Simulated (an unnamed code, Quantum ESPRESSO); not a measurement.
## KF (Pm-3m): potentials for phonons: A second program

unnamed code; DFT LDA, scalar-relativistic, plane waves, PseudoDojo norm-conserving pseudopotentials.

The same cell goes through another code, with its own cutoff. The potentials differ. Its k mesh is centred on Γ.

File input.yaml:

```yaml
crystal:
  lattice:
    - [3.081367047, 0.0, 0.0]
    - [0.0, 3.081367047, 0.0]
    - [0.0, 0.0, 3.081367047]
  atoms:
    - { symbol: K, position: [0.0, 0.0, 0.0] }
    - { symbol: F, position: [0.5, 0.5, 0.5] }
kpoints:
  mp_grid: { grid: [8, 8, 8] }
hamiltonian:
  xc: lda
  pseudopotentials: { kind: nc, accuracy: standard }
scf:
  occupations: { method: fixed }
output:
  eigenvalues: true
phonons:
  method: dfpt
  dielectric: true
  rigid_motions: translations
```

On the command line:

```console
> dft run input.yaml --threads 2 --pin off --max-ram 4096MiB --backend cpu --events-out ev --progress --plain --runs-dir out
```

Q: Predict the high-frequency dielectric tensor and static dielectric tensor.

Cubic symmetry reduces a second-rank tensor to one number. Polar modes add to the electronic screening, so the static value lies above ε∞ (2.31 on average), here by 5.74.

Read from the output:

| --- | --- |
| gap on the k-mesh | 7.253 eV |
| volume per atom | 14.63 Å³ |
| sum-rule residual before enforcement | 2.30e-5 eV/Å² |
| miss of the charge sum rule | 8.86e-6 e |
| highest optical zone-centre mode (no LO-TO term) | 180.7 cm⁻¹ |
| lowest optical zone-centre mode | 180.7 cm⁻¹ |
| mean high-frequency dielectric constant | 2.310 |
| largest Born charge in size (third of the trace) | 1.194 e |
| mean static dielectric constant | 8.050 |
| highest mode moved by the LO-TO term | 337.4 cm⁻¹ |

Transverse modes. Infrared lines, with heights relative to the strongest:

| position (cm⁻¹) | label | IR intensity ((D/Å)²/amu), degenerate modes summed, relative |
| --- | --- | --- |
| 181 | T1u | 100 |

The run (unnamed code, DFPT phonons, LDA, KF, 2 atoms, k-mesh 8×8×8, cutoff 1142.9 eV) took 40 s on 2 threads of Arm Neoverse N1, shared host.

[Host names and launcher messages were left out of these logs when they were recorded.]

[Logs are printed without paths, hosts, clocks, repeated set-up lines and the standing remarks that a program may print on its own settings, such as how far it seeks lower states.]

[Hosts, paths, dates, database ids (printed as entryN), source tags and the programs' standing remarks are cut or masked in the printed files.]

[This study's Quantum ESPRESSO runs used version 7.5.]
